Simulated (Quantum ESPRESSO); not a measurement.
# Magnetic state of Fe3Ge from several starts

A self-consistent run ends on one state, which hangs on the start. Several orders of Fe3Ge are started in Quantum ESPRESSO and their energies compared.

Calculated with Quantum ESPRESSO 7.5; PBE; plane waves with GBRV 1.5 PBE potentials, no spin-orbit coupling.

**1. The starting structure**

Symmetry: Pm-3m, No. 221, cubic system. Conventional cell: a = 3.661 Å, b = 3.661 Å, c = 3.661 Å, α = 90.00°, β = 90.00°, γ = 90.00°. Fe has 4 Ge at 2.59 Å and 8 Fe at 2.59 Å nearest. Nearest to Ge lie 12 Fe at 2.59 Å. Farther neighbours are not listed.

Coordinates:

```cif
data_structure
_symmetry_space_group_name_H-M 'Pm-3m'
_symmetry_Int_Tables_number 221
_cell_length_a 3.6605
_cell_length_b 3.6605
_cell_length_c 3.6605
_cell_angle_alpha 90.000
_cell_angle_beta 90.000
_cell_angle_gamma 90.000
_cell_volume 49.05
loop_
_atom_site_label
_atom_site_type_symbol
_atom_site_symmetry_multiplicity
_atom_site_Wyckoff_symbol
_atom_site_fract_x
_atom_site_fract_y
_atom_site_fract_z
_atom_site_occupancy
Fe1 Fe 3 c 0.00000 0.50000 0.50000 1
Ge1 Ge 1 a 0.00000 0.00000 0.00000 1
```

The cell comes from Materials Project 2023-11-01, a database of computed structures, and need not be the stable phase.

**2. Run 1 (ferro +++)**

The signs are those of the starting moments on the seeded atoms, the atoms that are given a moment.

pw.in

```
&CONTROL
  calculation = 'scf'
  prefix = 'pwscf'
  outdir = './tmp'
  pseudo_dir = './pseudo'
  disk_io = 'nowf'
/
&SYSTEM
  ibrav = 0
  celldm(1) = 8
  nat = 4
  ntyp = 2
  ecutwfc = 40
  ecutrho = 280
  nbnd = 45
  occupations = 'smearing'
  smearing = 'fd'
  degauss = 0.00367493
  nspin = 2
  starting_magnetization(1) = 0.175
  starting_magnetization(2) = 0
/
&ELECTRONS
  conv_thr = 8d-09
  electron_maxstep = 150
  mixing_beta = 0.3
/
ATOMIC_SPECIES
Fe     55.8450 fe_pbe_v1.5.uspp.F.UPF
Ge     72.6300 ge_pbe_v1.4.uspp.F.UPF
CELL_PARAMETERS alat
   0.8646679327313    0.0000000000000    0.0000000000000
   0.0000000000000    0.8646679327313    0.0000000000000
   0.0000000000000    0.0000000000000    0.8646679327313
ATOMIC_POSITIONS crystal
Fe      0.0000000000    0.5000000000    0.5000000000
Fe      0.5000000000    0.5000000000    0.0000000000
Fe      0.5000000000    0.0000000000    0.5000000000
Ge      0.0000000000    0.0000000000    0.0000000000
K_POINTS automatic
8 8 8 0 0 0
```

Launch:

```sh
$ OMP_NUM_THREADS=1 mpirun -n 4 pw.x -nk 4 -in pw.in > pw.out
```

Log:

```text
Program PWSCF v.7.5 starts

     Message from routine setup:
     using ibrav=0 with symmetry is DISCOURAGED, use correct ibrav instead

     K-points division:     npool     =       4
     Subspace diagonalization in iterative solution of the eigenvalue problem:

     G-vector sticks info
     --------------------
     sticks:   dense  smooth     PW     G-vecs:    dense   smooth      PW
     Sum        1069     601    193                26145    11123    2007

     Using Slab Decomposition

     bravais-lattice index     =            0
     lattice parameter (alat)  =       8.0000  a.u.
     unit-cell volume          =     330.9924 (a.u.)^3
     number of atoms/cell      =            4
     number of atomic types    =            2
     number of electrons       =        62.00
     number of Kohn-Sham states=           45
     kinetic-energy cutoff     =      40.0000  Ry
     charge density cutoff     =     280.0000  Ry
     scf convergence threshold =      8.0E-09
     mixing beta               =       0.3000
     number of iterations used =            8  plain     mixing
     Exchange-correlation=  SLA  PW   PBX  PBC
                           (   1   4   3   4   0   0   0)

     celldm(1)=   8.000000  celldm(2)=   0.000000  celldm(3)=   0.000000
     celldm(4)=   0.000000  celldm(5)=   0.000000  celldm(6)=   0.000000

     crystal axes: (cart. coord. in units of alat)
               a(1) = (   0.864668   0.000000   0.000000 )
               a(2) = (   0.000000   0.864668   0.000000 )
               a(3) = (   0.000000   0.000000   0.864668 )

     reciprocal axes: (cart. coord. in units 2 pi/alat)
               b(1) = (  1.156513  0.000000  0.000000 )
               b(2) = (  0.000000  1.156513  0.000000 )
               b(3) = (  0.000000  0.000000  1.156513 )

     PseudoPot. # 1 for Fe read from file:
     fe_pbe_v1.5.uspp.F.UPF
     Pseudo is Ultrasoft + core correction, Zval = 16.0
     Generated by new atomic code, or converted to UPF format
     Using radial grid of  861 points,  6 beta functions with:
                l(1) =   0
                l(2) =   0
                l(3) =   1
                l(4) =   1
                l(5) =   2
                l(6) =   2
     Q(r) pseudized with  8 coefficients,  rinner =    1.000   1.000   1.000
                                                       1.000   1.000

     PseudoPot. # 2 for Ge read from file:
     ge_pbe_v1.4.uspp.F.UPF
     Pseudo is Ultrasoft + core correction, Zval = 14.0
     Generated by new atomic code, or converted to UPF format
     Using radial grid of  873 points,  6 beta functions with:
                l(1) =   0
                l(2) =   0
                l(3) =   1
                l(4) =   1
                l(5) =   2
                l(6) =   2
     Q(r) pseudized with  8 coefficients,  rinner =    1.400   1.400   1.400
                                                       1.400   1.400

     atomic species   valence    mass     pseudopotential
     Fe               16.00    55.84500     Fe( 1.00)
     Ge               14.00    72.63000     Ge( 1.00)

     Starting magnetic structure
     atomic species   magnetization
     Fe              0.175
     Ge              0.000

     48 Sym. Ops., with inversion, found

   Cartesian axes

     site n.     atom                  positions (alat units)
         1        Fe     tau(   1) = (   0.0000000   0.4323340   0.4323340  )
         2        Fe     tau(   2) = (   0.4323340   0.4323340   0.0000000  )
         3        Fe     tau(   3) = (   0.4323340   0.0000000   0.4323340  )
         4        Ge     tau(   4) = (   0.0000000   0.0000000   0.0000000  )

     number of k points=    35  Fermi-Dirac smearing, width (Ry)=  0.0037
                       cart. coord. in units 2pi/alat
        k(    1) = (   0.0000000   0.0000000   0.0000000), wk =   0.0019531
        k(    2) = (   0.0000000   0.0000000   0.1445642), wk =   0.0117188
        k(    3) = (   0.0000000   0.0000000   0.2891283), wk =   0.0117188
        k(    4) = (   0.0000000   0.0000000   0.4336925), wk =   0.0117188
        k(    5) = (   0.0000000   0.0000000  -0.5782567), wk =   0.0058594
        [... 30 further k-points ...]

     Dense  grid:    26145 G-vectors     FFT dimensions: (  40,  40,  40)

     Smooth grid:    11123 G-vectors     FFT dimensions: (  27,  27,  27)

     Check: negative core charge=   -0.000047
     Generating pointlists ...
     new r_m :   0.2522 (alat units)  2.0177 (a.u.) for type    1
     new r_m :   0.2522 (alat units)  2.0177 (a.u.) for type    2

     Initial potential from superposition of free atoms

     starting charge      58.9991, renormalised to      62.0000
     Starting wfcs are   48 randomized atomic wfcs

     Self-consistent Calculation

     iteration #  1     ecut=    40.00 Ry     beta= 0.30
     Davidson diagonalization with overlap
     ethr =  1.00E-02,  avg # of iterations =  3.3

     total energy              =    -964.26871844 Ry
     estimated scf accuracy    <       3.49973426 Ry

     total magnetization       =     6.33 Bohr mag/cell
     absolute magnetization    =     6.60 Bohr mag/cell

     iteration #  2     ecut=    40.00 Ry     beta= 0.30
     Davidson diagonalization with overlap
     ethr =  5.64E-03,  avg # of iterations =  2.0

     total energy              =    -964.64754351 Ry
     estimated scf accuracy    <       0.41926319 Ry

     total magnetization       =     6.56 Bohr mag/cell
     absolute magnetization    =     6.94 Bohr mag/cell

     iteration #  3     ecut=    40.00 Ry     beta= 0.30
     Davidson diagonalization with overlap
     ethr =  6.76E-04,  avg # of iterations =  2.3

     total energy              =    -964.69935544 Ry
     estimated scf accuracy    <       0.07544090 Ry

     total magnetization       =     6.71 Bohr mag/cell
     absolute magnetization    =     7.10 Bohr mag/cell

     [... further iterations left out ...]

     iteration #  9     ecut=    40.00 Ry     beta= 0.30
     Davidson diagonalization with overlap
     ethr =  1.28E-08,  avg # of iterations =  2.0

     total energy              =    -964.71714287 Ry
     estimated scf accuracy    <       0.00000044 Ry

     total magnetization       =     6.63 Bohr mag/cell
     absolute magnetization    =     7.19 Bohr mag/cell

     iteration # 10     ecut=    40.00 Ry     beta= 0.30
     Davidson diagonalization with overlap
     ethr =  7.10E-10,  avg # of iterations =  2.0

     total energy              =    -964.71714334 Ry
     estimated scf accuracy    <       0.00000010 Ry

     total magnetization       =     6.63 Bohr mag/cell
     absolute magnetization    =     7.19 Bohr mag/cell

     iteration # 11     ecut=    40.00 Ry     beta= 0.30
     Davidson diagonalization with overlap
     ethr =  1.62E-10,  avg # of iterations =  2.0

     total energy              =    -964.71714353 Ry
     estimated scf accuracy    <          9.6E-09 Ry

     total magnetization       =     6.63 Bohr mag/cell
     absolute magnetization    =     7.19 Bohr mag/cell

     iteration # 12     ecut=    40.00 Ry     beta= 0.30
     Davidson diagonalization with overlap
     ethr =  1.54E-11,  avg # of iterations =  2.0

     Magnetic moment per site  (integrated on atomic sphere of radius R)
     atom   1 (R=0.252)  charge= 14.6760  magn=  2.2876
     atom   2 (R=0.252)  charge= 14.6760  magn=  2.2876
     atom   3 (R=0.252)  charge= 14.6760  magn=  2.2876
     atom   4 (R=0.252)  charge= 12.2100  magn= -0.1234

     End of self-consistent calculation

     [... lines left out ...]
     the Fermi energy is    17.6035 ev

!    total energy              =    -964.71714369 Ry
     estimated scf accuracy    <          2.9E-10 Ry
     smearing contrib. (-TS)   =      -0.00177307 Ry
     internal energy E=F+TS    =    -964.71537062 Ry

     The total energy is F=E-TS. E is the sum of the following terms:
     one-electron contribution =    -450.32770477 Ry
     hartree contribution      =     269.72168815 Ry
     xc contribution           =    -146.17416899 Ry
     ewald contribution        =    -637.93518501 Ry

     total magnetization       =     6.63 Bohr mag/cell
     absolute magnetization    =     7.19 Bohr mag/cell

     convergence has been achieved in  12 iterations

=------------------------------------------------------------------------------=
   JOB DONE.
=------------------------------------------------------------------------------=
```

The job ended after 23 s (4 MPI ranks of Intel Xeon Platinum 8488C (Sapphire Rapids), shared host; peak memory 0.43 GiB; 89 s of CPU time).

Spin moment in the atom's sphere by atom:

| atom | spin moment in the atom's sphere (μB) |
| --- | --- |
| Fe1 | 2.29 |
| Fe2 | 2.29 |
| Fe3 | 2.29 |
| Ge4 | -0.12 |

Numbers from this step:

| Quantity | Value |
| --- | --- |
| smearing term TS | 0.02412 eV |
| magnetization | 6.632 μB |
| absolute magnetization | 7.192 μB |
| final state | ferromagnetic |

**3. Run 2 (antiferro q=(0,1/2,1/2) +−+−+−)**

This order needs a doubled cell of 8 atoms. The wavevector q is in fractions of the reciprocal vectors of the crystal's primitive cell, as the cells of these inputs are built from it; moments change sign between cells as cos(2π q·R).

pw.in

```
&CONTROL
  calculation = 'scf'
  prefix = 'pwscf'
  outdir = './tmp'
  pseudo_dir = './pseudo'
  disk_io = 'nowf'
/
&SYSTEM
  ibrav = 0
  celldm(1) = 8
  nat = 8
  ntyp = 3
  ecutwfc = 40
  ecutrho = 280
  nbnd = 77
  occupations = 'smearing'
  smearing = 'fd'
  degauss = 0.00367493
  nspin = 2
  starting_magnetization(1) = 0.175
  starting_magnetization(2) = -0.175
  starting_magnetization(3) = 0
/
&ELECTRONS
  conv_thr = 1.6d-08
  electron_maxstep = 150
  mixing_beta = 0.3
/
ATOMIC_SPECIES
Fe1    55.8450 fe_pbe_v1.5.uspp.F.UPF
Fe2    55.8450 fe_pbe_v1.5.uspp.F.UPF
Ge     72.6300 ge_pbe_v1.4.uspp.F.UPF
CELL_PARAMETERS alat
   0.8646679327313    0.0000000000000    0.0000000000000
   0.0000000000000    1.7293358654626    0.0000000000000
   0.0000000000000    0.8646679327313    0.8646679327313
ATOMIC_POSITIONS crystal
Fe1     0.0000000000    0.0000000000    0.5000000000
Fe2     0.0000000000    0.5000000000    0.5000000000
Fe1     0.5000000000    0.2500000000    0.0000000000
Fe2     0.5000000000    0.7500000000    0.0000000000
Fe1     0.5000000000    0.7500000000    0.5000000000
Fe2     0.5000000000    0.2500000000    0.5000000000
Ge      0.0000000000    0.0000000000    0.0000000000
Ge      0.0000000000    0.5000000000    0.0000000000
K_POINTS automatic
8 4 8 0 0 0
```

Log:

```text
[banner, memory and clock lines left out]
Program PWSCF v.7.5 starts

     Message from routine setup:
     using ibrav=0 with symmetry is DISCOURAGED, use correct ibrav instead

     bravais-lattice index     =            0
     lattice parameter (alat)  =       8.0000  a.u.
     unit-cell volume          =     661.9848 (a.u.)^3
     number of atoms/cell      =            8
     number of atomic types    =            3
     number of electrons       =       124.00
     number of Kohn-Sham states=           77
     kinetic-energy cutoff     =      40.0000  Ry
     charge density cutoff     =     280.0000  Ry
     scf convergence threshold =      1.6E-08
     mixing beta               =       0.3000
     number of iterations used =            8  plain     mixing
     Exchange-correlation=  SLA  PW   PBX  PBC
                           (   1   4   3   4   0   0   0)

     celldm(1)=   8.000000  celldm(2)=   0.000000  celldm(3)=   0.000000
     celldm(4)=   0.000000  celldm(5)=   0.000000  celldm(6)=   0.000000

     crystal axes: (cart. coord. in units of alat)
               a(1) = (   0.864668   0.000000   0.000000 )
               a(2) = (   0.000000   1.729336   0.000000 )
               a(3) = (   0.000000   0.864668   0.864668 )

     reciprocal axes: (cart. coord. in units 2 pi/alat)
               b(1) = (  1.156513  0.000000  0.000000 )
               b(2) = (  0.000000  0.578257 -0.578257 )
               b(3) = (  0.000000  0.000000  1.156513 )

     PseudoPot. # 1 for Fe read from file:
     fe_pbe_v1.5.uspp.F.UPF
     Pseudo is Ultrasoft + core correction, Zval = 16.0

     PseudoPot. # 2 for Fe read from file:
     fe_pbe_v1.5.uspp.F.UPF
     Pseudo is Ultrasoft + core correction, Zval = 16.0

     PseudoPot. # 3 for Ge read from file:
     ge_pbe_v1.4.uspp.F.UPF
     Pseudo is Ultrasoft + core correction, Zval = 14.0

     atomic species   valence    mass     pseudopotential
     Fe1              16.00    55.84500     Fe( 1.00)
     Fe2              16.00    55.84500     Fe( 1.00)
     Ge               14.00    72.63000     Ge( 1.00)

     Starting magnetic structure
     atomic species   magnetization
     Fe1             0.175
     Fe2            -0.175
     Ge              0.000

      4 Sym. Ops. (no inversion) found

   Cartesian axes

     site n.     atom                  positions (alat units)
         1        Fe1    tau(   1) = (   0.0000000   0.4323340   0.4323340  )
         2        Fe2    tau(   2) = (   0.0000000   1.2970019   0.4323340  )
         3        Fe1    tau(   3) = (   0.4323340   0.4323340   0.0000000  )
         4        Fe2    tau(   4) = (   0.4323340   1.2970019   0.0000000  )
         5        Fe1    tau(   5) = (   0.4323340   1.7293359   0.4323340  )
         6        Fe2    tau(   6) = (   0.4323340   0.8646679   0.4323340  )
         7        Ge     tau(   7) = (   0.0000000   0.0000000   0.0000000  )
         8        Ge     tau(   8) = (   0.0000000   0.8646679   0.0000000  )

     number of k points=    65  Fermi-Dirac smearing, width (Ry)=  0.0037
                       cart. coord. in units 2pi/alat
        k(    1) = (   0.0000000   0.0000000   0.0000000), wk =   0.0039062
        k(    2) = (   0.0000000   0.0000000   0.1445642), wk =   0.0156250
        k(    3) = (   0.0000000   0.0000000   0.2891283), wk =   0.0156250
        k(    4) = (   0.0000000   0.0000000   0.4336925), wk =   0.0156250
        k(    5) = (   0.0000000   0.0000000  -0.5782567), wk =   0.0039062
        [... 60 further k-points ...]

     Dense  grid:    52293 G-vectors     FFT dimensions: (  40,  75,  54)

     Smooth grid:    22483 G-vectors     FFT dimensions: (  27,  60,  40)

     Check: negative core charge=   -0.000048
     Generating pointlists ...
     new r_m :   0.2522 (alat units)  2.0177 (a.u.) for type    1
     new r_m :   0.2522 (alat units)  2.0177 (a.u.) for type    2
     new r_m :   0.2522 (alat units)  2.0177 (a.u.) for type    3

     Initial potential from superposition of free atoms

     starting charge     117.9982, renormalised to     124.0000
     Starting wfcs are   96 randomized atomic wfcs

     Self-consistent Calculation

     iteration #  1     ecut=    40.00 Ry     beta= 0.30
     Davidson diagonalization with overlap
     ethr =  1.00E-02,  avg # of iterations =  2.0

     total energy              =   -1928.55593840 Ry
     estimated scf accuracy    <       6.87597134 Ry

     total magnetization       =    -0.00 Bohr mag/cell
     absolute magnetization    =    12.84 Bohr mag/cell

     iteration #  2     ecut=    40.00 Ry     beta= 0.30
     Davidson diagonalization with overlap
     ethr =  5.55E-03,  avg # of iterations =  2.0

     total energy              =   -1929.17728630 Ry
     estimated scf accuracy    <       0.93887262 Ry

     total magnetization       =     0.00 Bohr mag/cell
     absolute magnetization    =    13.55 Bohr mag/cell

     [... further iterations left out ...]

     iteration # 20     ecut=    40.00 Ry     beta= 0.30
     Davidson diagonalization with overlap
     ethr =  2.08E-10,  avg # of iterations =  2.0

     total energy              =   -1929.36938830 Ry
     estimated scf accuracy    <       0.00000006 Ry

     total magnetization       =     0.00 Bohr mag/cell
     absolute magnetization    =    13.59 Bohr mag/cell

     iteration # 21     ecut=    40.00 Ry     beta= 0.30
     Davidson diagonalization with overlap
     ethr =  4.98E-11,  avg # of iterations =  2.0

     Magnetic moment per site  (integrated on atomic sphere of radius R)
     atom   1 (R=0.252)  charge= 14.6686  magn=  2.2167
     atom   2 (R=0.252)  charge= 14.6690  magn= -2.2167
     atom   3 (R=0.252)  charge= 14.6727  magn=  2.1513
     atom   4 (R=0.252)  charge= 14.6727  magn= -2.1513
     atom   5 (R=0.252)  charge= 14.6727  magn=  2.1513
     atom   6 (R=0.252)  charge= 14.6727  magn= -2.1513
     atom   7 (R=0.252)  charge= 12.2144  magn= -0.0026
     atom   8 (R=0.252)  charge= 12.2149  magn=  0.0026

     End of self-consistent calculation

     Number of k-points >= 100: set verbosity='high' to print the bands.

     the Fermi energy is    17.3652 ev

!    total energy              =   -1929.36938832 Ry
     estimated scf accuracy    <          4.6E-09 Ry
     smearing contrib. (-TS)   =      -0.00534891 Ry
     internal energy E=F+TS    =   -1929.36403941 Ry

     The total energy is F=E-TS. E is the sum of the following terms:
     one-electron contribution =    -900.26970586 Ry
     hartree contribution      =     538.97196561 Ry
     xc contribution           =    -292.19592914 Ry
     ewald contribution        =   -1275.87037001 Ry

     total magnetization       =     0.00 Bohr mag/cell
     absolute magnetization    =    13.59 Bohr mag/cell

     convergence has been achieved in  21 iterations
```

Run time: 4.3 min. Hardware: 4 MPI ranks; peak memory 1 GiB; 17 min of CPU time.

Spin moment in the atom's sphere by atom:

| atom | spin moment in the atom's sphere (μB) |
| --- | --- |
| Fe1 | 2.22 |
| Fe2 | -2.22 |
| Fe3 | 2.15 |
| Fe4 | -2.15 |
| Fe5 | 2.15 |
| Fe6 | -2.15 |
| Ge7 | 0.00 |
| Ge8 | 0.00 |

Read from the output:

```
smearing term TS       : 0.07278 eV
magnetization          : 0 μB
absolute magnetization : 13.59 μB
final state            : antiferromagnetic
```

(Continued in part 2 of 2.)

[Logs and program files are shortened in this print: banners, set-up blocks, solver, clock and traceback lines can be left out without a mark of their own.]

[Logs are printed without paths, hosts, clocks, repeated set-up lines and the standing remarks that a program may print on its own settings, such as how far it seeks lower states.]

[Hosts, paths, dates, database ids (printed as entryN), source tags and the programs' standing remarks are cut or masked in the printed files.]

[Where a cell is said to come from a database of computed structures, the database is the Materials Project.]
